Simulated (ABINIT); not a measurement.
## Beyond one shot: Sr3BiN (Pm-3m)

Wanted: G0W0 and self-consistent gaps of Sr3BiN (Pm-3m), with the cost of the cycles.

Program: ABINIT 10.8.3. Level of theory: LDA and many-body steps on it, plane waves. Results are calculated unless marked as measured.

Report form: the programs' logs are mostly left out.

### Step 1. Set-up

The structure is cubic, space group Pm-3m (No. 221). The conventional cell has a = 5.235 Å, b = 5.235 Å, c = 5.235 Å, α = 90.00°, β = 90.00°, γ = 90.00°. Nearest to Sr lie 2 N at 2.62 Å. Nearest to Bi lie 12 Sr at 3.70 Å. N has 6 Sr at 2.62 Å nearest. Farther neighbours and most contacts between anions are not listed.

The cell and positions are those that the Materials Project relaxed with its own functionals (PBE, PBE+U or r2SCAN), kept fixed. Spin-orbit coupling is left out unless a step names it.

### Step 2. Empty states on the mesh, 2×2×2 mesh, 177 bands

This step: ABINIT 10.8.3; DFT, LDA, plane waves, norm-conserving pseudopotentials.

The sums over transitions need many empty states on a uniform mesh; this step solves for them.

run.abi reads:

```
acell 3*1.0 Angstrom
rprim 
  5.234939930000 0.000000000000 0.000000000000
  0.000000000000 5.234939930000 0.000000000000
  0.000000000000 0.000000000000 5.234939930000
ntypat 3
znucl 38 83 7
natom 5
typat 1 1 1 2 3
xred 
  0.500000000000 0.500000000000 0.000000000000
  0.000000000000 0.500000000000 0.500000000000
  0.500000000000 0.000000000000 0.500000000000
  0.000000000000 0.000000000000 0.000000000000
  0.500000000000 0.500000000000 0.500000000000
pp_dirpath "pseudos"
pseudos "Sr.upf, Bi.upf, N.upf"
ecut 36
ngkpt 2 2 2
nshiftk 1
shiftk 0 0 0
kptopt 1
chksymbreak 0
iscf -2
irdden 1
istwfk *1
nband 177
nbdbuf 16
tolwfr 1e-09
nstep 60
prtvol 0
indata_prefix "in"
outdata_prefix "out"
tmpdata_prefix "tmp"
```

On the command line:

```sh
$ OMP_NUM_THREADS=1 mpirun -n 4 abinit run.abi > log
```

It took 82 s on 4 MPI ranks of Arm Neoverse V1, shared host; peak memory 0.5 GiB; 5.5 min of CPU time.

Numbers from this step:

| Item | Value |
| --- | --- |
| gap | 0.2585 eV |
| k of the valence top | 0, 0, 0 |
| k of the conduction bottom | 0, 0, 0 |
| least direct gap | 0.2585 eV |
| k points computed | 4 |
| lowest point of the top converged band, above the valence top | 45.74 eV |

On this mesh the gap is 0.259 eV.

The density comes from a self-consistent run that is not shown.

### Step 3. Screening, 2×2×2 mesh, 161 bands, screening to 130.6 eV

The RPA dielectric matrix is built and inverted for each q.

This step: RPA screening on LDA, plane waves, norm-conserving pseudopotentials.

Edit run.abi of step 2 so:

```diff
@@ -23,10 +23,11 @@
 chksymbreak 0
-iscf -2
-irdden 1
 istwfk *1
-nband 177
-nbdbuf 16
-tolwfr 1e-09
-nstep 60
-prtvol 0
+occopt 1
+irdwfk 1
+optdriver 3
+nband 161
+ecuteps 4.8
+inclvkb 2
+awtr 1
+symchi 1
 indata_prefix "in"
```

The job ended after 55 s (4 MPI ranks; peak memory 1.8 GiB).

This step gave:

```yaml
eps_infinity_with_local_fields_on_this_mesh_along_the_program_s_q_direction: 762.7
the_same_without_local_fields: 877.5
plasma_frequency: 23.61 eV
plane_waves_in_the_screening_matrix: 461
```

Local fields lower ε∞ by 13 %. The value itself is an artefact of the mesh, where one narrow direct gap carries too much weight.

### Step 4. G0W0

The self-energy is evaluated for the states that the input lists, and the levels follow from it, in one-shot runs by the linearised quasiparticle equation.

This step: G0W0 on LDA, plane waves, norm-conserving pseudopotentials.

Edit run.abi of step 3 so:

```diff
@@ -26,8 +26,15 @@
 irdwfk 1
-optdriver 3
+optdriver 4
 nband 161
+gwcalctyp 0
+ecutsigx 36
+symsigma 1
+nkptgw 1
+kptgw 
+  0.0000000000 0.0000000000 0.0000000000
+bdgw 
+  27 31
 ecuteps 4.8
-inclvkb 2
-awtr 1
-symchi 1
+irdscr 1
+ppmodel 1
 indata_prefix "in"
```

Run time: 13 s. Hardware: 4 MPI ranks; peak memory 1.5 GiB.

This step gave:

```
G0W0 gap on the points computed              : 0.4290 eV
starting gap on the mesh                     : 0.2585 eV
k of the valence top                         : 0, 0, 0
k of the conduction bottom                   : 0, 0, 0
Z at the valence top                         : 0.753
Z at the conduction bottom                   : 0.81
least direct G0W0 gap on the computed points : 0.4290 eV
```

The gap on the mesh goes from 0.26 eV to 0.43 eV, a correction of +0.17 eV.

### Step 5. evGW0, cycle 1

This step: evGW0 on LDA, plane waves, norm-conserving pseudopotentials.

Edit run.abi of step 4 so:

```diff
@@ -28,10 +28,16 @@
 nband 161
-gwcalctyp 0
+gwcalctyp 10
 ecutsigx 36
 symsigma 1
-nkptgw 1
+nkptgw 4
 kptgw 
   0.0000000000 0.0000000000 0.0000000000
+  0.5000000000 0.0000000000 0.0000000000
+  0.5000000000 0.5000000000 0.0000000000
+  0.5000000000 0.5000000000 0.5000000000
 bdgw 
-  27 31
+  24 39
+  24 39
+  24 39
+  24 39
 ecuteps 4.8
```

Run time: 2.4 min. Hardware: 4 MPI ranks; peak memory 2 GiB; 9.6 min of CPU time.

This step gave:

```
quasiparticle gap on the mesh                         : 0.4410 eV
gap of the density functional on the mesh             : 0.2585 eV
k of the valence top                                  : 0, 0, 0
k of the conduction bottom                            : 0, 0, 0
Z at the valence top                                  : 0.753
Z at the conduction bottom                            : 0.81
least direct quasiparticle gap on the computed points : 0.4410 eV
```

Against G0W0 in ABINIT (2×2×2 mesh, 161 bands, screening to 130.6 eV, Godby-Needs plasmon pole), the gap moves by +0.012 eV. This first cycle still uses the starting levels; it takes the full correction, at all points of the mesh, and its linearised value is 0.429 eV.

### Step 6. evGW0, cycle 2

The corrected levels of the last cycle go back in.

Edit run.abi of step 5 so:

```diff
@@ -45,2 +45,3 @@
 ppmodel 1
+irdqps 1
 indata_prefix "in"
```

Wall time 2.4 min (4 MPI ranks); peak memory 2 GiB; 9.7 min of CPU time.

This step gave:

```yaml
quasiparticle_gap_on_the_mesh: 0.4400 eV
gap_of_the_density_functional_on_the_mesh: 0.2585 eV
k_of_the_valence_top: 0, 0, 0
k_of_the_conduction_bottom: 0, 0, 0
least_direct_quasiparticle_gap_on_the_computed_points: 0.4400 eV
```

Against the cycle before, the gap moves by −0.001 eV.

### Step 7. Screening, 2×2×2 mesh, 161 bands, screening to 130.6 eV

This step: RPA screening on LDA, plane waves, norm-conserving pseudopotentials.

Edit run.abi of step 6 so:

```diff
@@ -26,22 +26,13 @@
 irdwfk 1
-optdriver 4
+optdriver 3
 nband 161
+ecuteps 4.8
+inclvkb 2
+awtr 1
+symchi 1
 gwcalctyp 10
-ecutsigx 36
-symsigma 1
-nkptgw 4
-kptgw 
-  0.0000000000 0.0000000000 0.0000000000
-  0.5000000000 0.0000000000 0.0000000000
-  0.5000000000 0.5000000000 0.0000000000
-  0.5000000000 0.5000000000 0.5000000000
-bdgw 
-  24 39
-  24 39
-  24 39
-  24 39
-ecuteps 4.8
-irdscr 1
-ppmodel 1
-irdqps 1
+mbpt_sciss 0.397 eV
+nqptdm 1
+qptdm 
+  0 0 0
 indata_prefix "in"
```

It took 34 s on 4 MPI ranks; peak memory 1.8 GiB.

This step gave:

| Property | Result |
| --- | --- |
| ε∞ with local fields, on this mesh, along the program's q direction | 347.5 |
| the same without local fields | 375.1 |
| plasma frequency | 23.61 eV |
| plane waves in the screening matrix | 461 |

This screening uses the functional's bands under a rigid shift, the mean opening of the cycle before.

### Step 8. Screening, 2×2×2 mesh, 161 bands, screening to 130.6 eV

This step: RPA screening on LDA from quasiparticle energies, plane waves, norm-conserving pseudopotentials.

Edit run.abi of step 7 so:

```diff
@@ -32,7 +32,9 @@
 symchi 1
+irdqps 1
 gwcalctyp 10
-mbpt_sciss 0.397 eV
-nqptdm 1
+nqptdm 3
 qptdm 
-  0 0 0
+  0.5000000000 0.0000000000 0.0000000000
+  0.5000000000 0.5000000000 0.0000000000
+  0.5000000000 0.5000000000 0.5000000000
 indata_prefix "in"
```

mrgscr.stdin reads:

```
2
merged
q0_SCR
out_SCR
1
```

On the command line:

```sh
$ OMP_NUM_THREADS=1 mpirun -n 4 abinit run.abi > log; mrgscr < mrgscr.stdin
```

The job ended after 26 s (4 MPI ranks; peak memory 1.5 GiB; 1.7 min of CPU time).

This step gave:

```yaml
plasma_frequency: 23.61 eV
plane_waves_in_the_screening_matrix: 461
```

This screening reads the quasiparticle levels of the cycle before.

### Step 9. evGW, cycle 1

This step: evGW on LDA, plane waves, norm-conserving pseudopotentials.

Edit run.abi of step 8 so:

```diff
@@ -26,12 +26,10 @@
 irdwfk 1
-optdriver 3
+optdriver 4
 nband 161
-ecuteps 4.8
-inclvkb 2
-awtr 1
-symchi 1
-irdqps 1
 gwcalctyp 10
-nqptdm 3
-qptdm 
+ecutsigx 36
+symsigma 1
+nkptgw 4
+kptgw 
+  0.0000000000 0.0000000000 0.0000000000
   0.5000000000 0.0000000000 0.0000000000
@@ -39,2 +37,11 @@
   0.5000000000 0.5000000000 0.5000000000
+bdgw 
+  24 39
+  24 39
+  24 39
+  24 39
+ecuteps 4.8
+irdscr 1
+ppmodel 1
+irdqps 1
 indata_prefix "in"
```

On the command line:

```sh
$ OMP_NUM_THREADS=1 mpirun -n 4 abinit run.abi > log
```

Run time: 2.4 min. Hardware: 4 MPI ranks; peak memory 2 GiB; 9.7 min of CPU time.

This step gave:

```
quasiparticle gap on the mesh                         : 0.5260 eV
gap of the density functional on the mesh             : 0.2585 eV
k of the valence top                                  : 0, 0, 0
k of the conduction bottom                            : 0, 0, 0
least direct quasiparticle gap on the computed points : 0.5260 eV
```

Against G0W0 in ABINIT (2×2×2 mesh, 161 bands, screening to 130.6 eV, Godby-Needs plasmon pole), the gap moves by +0.097 eV.

### Step 10. Screening, 2×2×2 mesh, 161 bands, screening to 130.6 eV

This step: RPA screening on LDA, plane waves, norm-conserving pseudopotentials.

Edit run.abi of step 9 so:

```diff
@@ -26,22 +26,13 @@
 irdwfk 1
-optdriver 4
+optdriver 3
 nband 161
+ecuteps 4.8
+inclvkb 2
+awtr 1
+symchi 1
 gwcalctyp 10
-ecutsigx 36
-symsigma 1
-nkptgw 4
-kptgw 
-  0.0000000000 0.0000000000 0.0000000000
-  0.5000000000 0.0000000000 0.0000000000
-  0.5000000000 0.5000000000 0.0000000000
-  0.5000000000 0.5000000000 0.5000000000
-bdgw 
-  24 39
-  24 39
-  24 39
-  24 39
-ecuteps 4.8
-irdscr 1
-ppmodel 1
-irdqps 1
+mbpt_sciss 0.469 eV
+nqptdm 1
+qptdm 
+  0 0 0
 indata_prefix "in"
```

Elapsed: 34 s, on 4 MPI ranks; peak memory 1.8 GiB; 2.2 min of CPU time.

Numbers from this step:

```yaml
eps_infinity_with_local_fields_on_this_mesh_along_the_program_s_q_direction: 317.0
the_same_without_local_fields: 340.7
plasma_frequency: 23.61 eV
plane_waves_in_the_screening_matrix: 461
```

This screening uses the functional's bands under a rigid shift, the mean opening of the cycle before.

### Step 11. Screening, 2×2×2 mesh, 161 bands, screening to 130.6 eV

This step: RPA screening on LDA from quasiparticle energies, plane waves, norm-conserving pseudopotentials.

Edit run.abi of step 10 so:

```diff
@@ -32,7 +32,9 @@
 symchi 1
+irdqps 1
 gwcalctyp 10
-mbpt_sciss 0.469 eV
-nqptdm 1
+nqptdm 3
 qptdm 
-  0 0 0
+  0.5000000000 0.0000000000 0.0000000000
+  0.5000000000 0.5000000000 0.0000000000
+  0.5000000000 0.5000000000 0.5000000000
 indata_prefix "in"
```

mrgscr.stdin is that of step 8.

On the command line:

```sh
$ OMP_NUM_THREADS=1 mpirun -n 4 abinit run.abi > log; mrgscr < mrgscr.stdin
```

Elapsed: 26 s, on 4 MPI ranks; peak memory 1.5 GiB.

This step gave:

```
plasma frequency                    : 23.61 eV
plane waves in the screening matrix : 461
```

This screening reads the quasiparticle levels of the cycle before.

### Step 12. evGW, cycle 2

This step: evGW on LDA, plane waves, norm-conserving pseudopotentials.

Edit run.abi of step 11 so:

```diff
@@ -26,12 +26,10 @@
 irdwfk 1
-optdriver 3
+optdriver 4
 nband 161
-ecuteps 4.8
-inclvkb 2
-awtr 1
-symchi 1
-irdqps 1
 gwcalctyp 10
-nqptdm 3
-qptdm 
+ecutsigx 36
+symsigma 1
+nkptgw 4
+kptgw 
+  0.0000000000 0.0000000000 0.0000000000
   0.5000000000 0.0000000000 0.0000000000
@@ -39,2 +37,11 @@
   0.5000000000 0.5000000000 0.5000000000
+bdgw 
+  24 39
+  24 39
+  24 39
+  24 39
+ecuteps 4.8
+irdscr 1
+ppmodel 1
+irdqps 1
 indata_prefix "in"
```

On the command line:

```sh
$ OMP_NUM_THREADS=1 mpirun -n 4 abinit run.abi > log
```

Elapsed: 2.4 min, on 4 MPI ranks; peak memory 2 GiB; 9.7 min of CPU time.

Numbers from this step:

```yaml
quasiparticle_gap_on_the_mesh: 0.5280 eV
gap_of_the_density_functional_on_the_mesh: 0.2585 eV
k_of_the_valence_top: 0, 0, 0
k_of_the_conduction_bottom: 0, 0, 0
least_direct_quasiparticle_gap_on_the_computed_points: 0.5280 eV
```

Against the cycle before, the gap moves by +0.002 eV.

### Step 13. The runs together

Times are wall times on 4 MPI ranks of Arm Neoverse V1, shared host, good to a factor of about two. A run's time includes the screening step that it read.

```
           run   mesh  bands  screening cutoff (eV)  DFT gap (eV)  gap on the mesh (eV)  direct (eV)  ε∞ used     time
          G0W0  2×2×2    161                  130.6         0.259                 0.429        0.429   762.72     68 s
evGW0, cycle 1  2×2×2    161                  130.6         0.259                 0.441        0.441   762.72  3.3 min
evGW0, cycle 2  2×2×2    161                  130.6         0.259                 0.440        0.440   762.72  3.3 min
 evGW, cycle 1  2×2×2    161                  130.6         0.259                 0.526        0.526   347.48  3.4 min
 evGW, cycle 2  2×2×2    161                  130.6         0.259                 0.528        0.528   317.04  3.4 min
```

### Step 14. Outcome

```json
{
  "G0W0": "0.429 eV",
  "evGW0, cycle 1": "0.441 eV",
  "evGW0, cycle 2": "0.440 eV",
  "evGW, cycle 1": "0.526 eV",
  "evGW, cycle 2": "0.528 eV",
  "known limits": "not at the basis limit; model gap, bands may invert with spin-orbit coupling; screening runs away on this mesh; no spin-orbit coupling; coarse k mesh"
}
```

What this shows: Only the bands that the input lists are updated; the others, empty or deep, keep the functional's energies or take a rigid shift. The evGW loop starts from the last levels of evGW0, so its cycles and time come on top of those. evGW0 ends at 0.44 eV, +0.01 eV from G0W0, after 2 cycles that took 4.8 min beside the first screening; the last moved the gap by 0.001 eV. evGW ends at 0.53 eV, +0.10 eV from G0W0, after 2 cycles that took 6.8 min beside the first screening; the last moved the gap by 0.002 eV. Bands and cutoff are finite, so the gap is not at the basis limit. The miss can reach some tenths of an eV and take either sign; the mesh is an error of its own. The 2×2×2 mesh is coarse for this cell, which bears on the long-range parts of exchange and screening. Where an edge is built on 6p states of lead, bismuth or thallium, scalar-relativistic gaps usually stand too wide, by a few tenths to over one eV. With atoms this heavy and so narrow a gap, spin-orbit coupling can invert the bands. These scalar-relativistic gaps are then model values, not to be set against experiment, and a spin-orbit change taken from DFT can't simply be added. On this mesh the RPA ε∞ passes 90, more than nearly any semiconductor shows; a coarse mesh does this where one point with a narrow direct gap carries much weight. The screening is then too strong, and the G0W0 gap should not be taken as the material's. In the updated screening the q = 0 part is built from Kohn-Sham bands under a rigid shift, the other q from the quasiparticle levels.

[Paths, hosts, dates, memory and timing lines, banners, echoed tables and standing remarks are left out of the program output.]

[Logs are printed without paths, hosts, clocks, repeated set-up lines and the standing remarks that a program may print on its own settings, such as how far it seeks lower states.]

[Runs of the session that timed out or met a known fault of the program may be left out.]

[Hosts, paths, dates, database ids (printed as entryN), source tags and the programs' standing remarks are cut or masked in the printed files.]

[G0W0 gaps are taken among the corrected bands and points alone; a level outside them can change the order at an edge.]

[Where the unnamed code stands beside ABINIT at settings called matched, ABINIT's density can come from a denser mesh and the files from another edition; pairs whose starting gaps differed by over 0.03 eV were left out, so agreement reads better than it is.]
